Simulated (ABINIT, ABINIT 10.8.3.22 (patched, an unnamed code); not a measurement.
# Li3OBr (Pm-3m): G0W0 on several meshes in ABINIT

Aim: the GW shift of Li3OBr (Pm-3m) against the k mesh.

Calculated with ABINIT 10.8.3.22 (patched build); LDA and many-body steps on it, plane waves.

Most raw output is cut from this account.

**1. The starting structure**

It takes space group Pm-3m (No. 221, cubic). Conventional cell: a = 3.949 Å, b = 3.949 Å, c = 3.949 Å, α = 90.00°, β = 90.00°, γ = 90.00°. Nearest to Li lie 2 O at 1.97 Å and 8 Li at 2.79 Å and 4 Br at 2.79 Å. Nearest to Br lie 12 Li at 2.79 Å. O has 6 Li at 1.97 Å nearest. Farther neighbours and most contacts between anions are not listed.

The cell and positions are those that the Materials Project relaxed with its own functionals (PBE, PBE+U or r2SCAN), kept fixed.

**2. Empty states on the mesh, 2×2×2 mesh, 121 bands**

This step: ABINIT 10.8.3.22 (patched build); DFT, LDA, plane waves, norm-conserving pseudopotentials.

The sums over transitions need many empty states on a uniform mesh; this step solves for them.

Input file run.abi:

```
acell 3*1.0 Angstrom
rprim 
  3.948643000000 0.000000000000 0.000000000000
  0.000000000000 3.948643000000 0.000000000000
  0.000000000000 0.000000000000 3.948643000000
ntypat 3
znucl 3 35 8
natom 5
typat 1 1 1 2 3
xred 
  0.500000000000 0.000000000000 0.000000000000
  0.000000000000 0.000000000000 0.500000000000
  0.000000000000 0.500000000000 0.000000000000
  0.500000000000 0.500000000000 0.500000000000
  0.000000000000 0.000000000000 0.000000000000
pp_dirpath "pseudos"
pseudos "Li.upf, Br.upf, O.upf"
ecut 36
ngkpt 2 2 2
nshiftk 1
shiftk 0 0 0
kptopt 1
chksymbreak 0
iscf -2
irdden 1
istwfk *1
nband 121
nbdbuf 10
tolwfr 1e-09
nstep 60
prtvol 0
indata_prefix "in"
outdata_prefix "out"
tmpdata_prefix "tmp"
```

On the command line:

```sh
$ abinit run.abi > log
```

Run time: 47 s. Hardware: 1 MPI rank of Arm Neoverse V2, shared host; peak memory 0.1 GiB.

This step gave:

```yaml
gap: 4.253 eV
k_of_the_valence_top: 0.5, 0.5, 0
k_of_the_conduction_bottom: 0.5, 0.5, 0
least_direct_gap: 4.253 eV
k_points_computed: 4
lowest_point_of_the_top_converged_band_above_the_valence_top: 72.5167 eV
```

On this mesh the gap is 4.253 eV.

The density comes from a self-consistent run that is not shown.

**3. Screening, 2×2×2 mesh, 51 bands, screening to 114.3 eV**

The RPA dielectric matrix is built and inverted for each q.

This step: RPA screening on LDA, plane waves, norm-conserving pseudopotentials.

Changes to run.abi since step 2:

```diff
@@ -23,10 +23,11 @@
 chksymbreak 0
-iscf -2
-irdden 1
 istwfk *1
-nband 121
-nbdbuf 10
-tolwfr 1e-09
-nstep 60
-prtvol 0
+occopt 1
+irdwfk 1
+optdriver 3
+nband 51
+ecuteps 4.2
+inclvkb 2
+awtr 1
+symchi 1
 indata_prefix "in"
```

On the command line:

```sh
$ abinit run.abi > log
```

Elapsed: 6.4 s, on 1 MPI rank; peak memory 0.17 GiB.

This step gave:

```yaml
eps_infinity_with_local_fields_on_this_mesh_along_the_program_s_q_direction: 4.457
the_same_without_local_fields: 5.006
plasma_frequency: 22.20 eV
plane_waves_in_the_screening_matrix: 171
```

Local fields lower ε∞ by 11 %. On a Γ-centred mesh this coarse the value itself is usually too large, while a short band sum pulls it down.

**4. 2×2×2**

The self-energy is evaluated for the states that the input lists, and the levels follow from it, in one-shot runs by the linearised quasiparticle equation.

This step: G0W0 on LDA, plane waves, norm-conserving pseudopotentials.

Changes to run.abi since step 3:

```diff
@@ -26,8 +26,17 @@
 irdwfk 1
-optdriver 3
+optdriver 4
 nband 51
+gwcalctyp 0
+ecutsigx 36
+symsigma 1
+nkptgw 2
+kptgw 
+  0.5000000000 0.5000000000 0.0000000000
+  0.0000000000 0.0000000000 0.0000000000
+bdgw 
+  10 13
+  9 14
 ecuteps 4.2
-inclvkb 2
-awtr 1
-symchi 1
+irdscr 1
+ppmodel 1
 indata_prefix "in"
```

On the command line:

```sh
$ abinit run.abi > log
```

The job ended after 5.4 s (1 MPI rank; peak memory 0.19 GiB).

This step gave:

* G0W0 gap on the points computed: 5.981 eV
* starting gap on the mesh: 4.253 eV
* k of the valence top: 0.5, 0.5, 0
* k of the conduction bottom: 0.5, 0.5, 0
* Z at the valence top: 0.771
* Z at the conduction bottom: 0.838
* least direct G0W0 gap on the computed points: 5.981 eV

The gap on the mesh goes from 4.25 eV to 5.98 eV, a correction of +1.73 eV.

**5. Empty states on the mesh, 4×4×4 mesh, 55 bands**

This step: DFT, LDA, plane waves, norm-conserving pseudopotentials.

Changes to run.abi since step 4:

```diff
@@ -18,3 +18,3 @@
 ecut 36
-ngkpt 2 2 2
+ngkpt 4 4 4
 nshiftk 1
@@ -23,20 +23,10 @@
 chksymbreak 0
+iscf -2
+irdden 1
 istwfk *1
-occopt 1
-irdwfk 1
-optdriver 4
-nband 51
-gwcalctyp 0
-ecutsigx 36
-symsigma 1
-nkptgw 2
-kptgw 
-  0.5000000000 0.5000000000 0.0000000000
-  0.0000000000 0.0000000000 0.0000000000
-bdgw 
-  10 13
-  9 14
-ecuteps 4.2
-irdscr 1
-ppmodel 1
+nband 55
+nbdbuf 4
+tolwfr 1e-09
+nstep 60
+prtvol 0
 indata_prefix "in"
```

On the command line:

```sh
$ abinit run.abi > log
```

Wall time 43 s (1 MPI rank); peak memory 0.1 GiB.

Numbers from this step:

| Property | Result |
| --- | --- |
| gap | 4.253 eV |
| k of the valence top | 0.5, 0.5, 0 |
| k of the conduction bottom | 0.5, 0.5, 0 |
| least direct gap | 4.253 eV |
| k points computed | 10 |
| lowest point of the top converged band, above the valence top | 37.62 eV |

On this mesh the gap is 4.253 eV.

**6. Screening, 4×4×4 mesh, 51 bands, screening to 114.3 eV**

This step: RPA screening on LDA, plane waves, norm-conserving pseudopotentials.

Changes to run.abi since step 5:

```diff
@@ -23,10 +23,11 @@
 chksymbreak 0
-iscf -2
-irdden 1
 istwfk *1
-nband 55
-nbdbuf 4
-tolwfr 1e-09
-nstep 60
-prtvol 0
+occopt 1
+irdwfk 1
+optdriver 3
+nband 51
+ecuteps 4.2
+inclvkb 2
+awtr 1
+symchi 1
 indata_prefix "in"
```

On the command line:

```sh
$ abinit run.abi > log
```

The job ended after 35 s (1 MPI rank; peak memory 0.28 GiB).

This step gave:

```
ε∞ with local fields, on this mesh, along the program's q direction : 3.53
the same without local fields                                       : 3.996
plasma frequency                                                    : 22.20 eV
plane waves in the screening matrix                                 : 171
```

**7. 4×4×4**

This step: G0W0 on LDA, plane waves, norm-conserving pseudopotentials.

Changes to run.abi since step 6:

```diff
@@ -26,8 +26,17 @@
 irdwfk 1
-optdriver 3
+optdriver 4
 nband 51
+gwcalctyp 0
+ecutsigx 36
+symsigma 1
+nkptgw 2
+kptgw 
+  0.5000000000 0.5000000000 0.0000000000
+  0.0000000000 0.0000000000 0.0000000000
+bdgw 
+  10 13
+  9 14
 ecuteps 4.2
-inclvkb 2
-awtr 1
-symchi 1
+irdscr 1
+ppmodel 1
 indata_prefix "in"
```

On the command line:

```sh
$ abinit run.abi > log
```

The job ended after 11 s (1 MPI rank; peak memory 0.34 GiB).

This step gave:

| Quantity | Value |
| --- | --- |
| G0W0 gap on the points computed | 6.26 eV |
| starting gap on the mesh | 4.253 eV |
| k of the valence top | 0.5, 0.5, 0 |
| k of the conduction bottom | 0.5, 0.5, 0 |
| Z at the valence top | 0.775 |
| Z at the conduction bottom | 0.845 |
| least direct G0W0 gap on the computed points | 6.26 eV |

Against G0W0 in ABINIT (2×2×2 mesh, 51 bands, screening to 114.3 eV, Godby-Needs plasmon pole), the gap moves by +0.279 eV.

**8. Side by side**

Times are wall times on 1 MPI rank of Arm Neoverse V2, shared host, good to a factor of about two. A run's time includes the screening step that it read.

| run | mesh | bands | screening cutoff (eV) | DFT gap (eV) | gap on the mesh (eV) | direct (eV) | ε∞ used | time |
| --- | --- | --- | --- | --- | --- | --- | --- | --- |
| 2×2×2 | 2×2×2 | 51 | 114.3 | 4.253 | 5.981 | 5.981 | 4.46 | 12 s |
| 4×4×4 | 4×4×4 | 51 | 114.3 | 4.253 | 6.260 | 6.260 | 3.53 | 47 s |

**9. Summary of results**

```json
{
 "2×2×2": "5.981 eV",
 "4×4×4": "6.260 eV",
 "known limits": "not at the basis limit; no spin-orbit coupling; coarse k mesh"
}
```

**Reading.** 4×4×4: +0.279 eV against 2×2×2. Bands and cutoff are finite, so the gap is not at the basis limit. The miss can reach some tenths of an eV and take either sign; the mesh is an error of its own. In the G0W0 runs levels were corrected at 2 k points alone, so a gap called «on the mesh» is the least over those, and an edge elsewhere would be missed. The 2×2×2 mesh is coarse for this cell, which bears on the long-range parts of exchange and screening. The many-body steps are scalar-relativistic: spin-orbit coupling is not in them.

[Paths, hosts, dates, memory and timing lines, banners, echoed tables and standing remarks are left out of the program output.]

[Logs are printed without paths, hosts, clocks, repeated set-up lines and the standing remarks that a program may print on its own settings, such as how far it seeks lower states.]

[Runs of the session that timed out or met a known fault of the program may be left out.]

[Hosts, paths, dates, database ids (printed as entryN), source tags and the programs' standing remarks are cut or masked in the printed files.]

[G0W0 gaps are taken among the corrected bands and points alone; a level outside them can change the order at an edge.]

[Where the unnamed code stands beside ABINIT at settings called matched, ABINIT's density can come from a denser mesh and the files from another edition; pairs whose starting gaps differed by over 0.03 eV were left out, so agreement reads better than it is.]
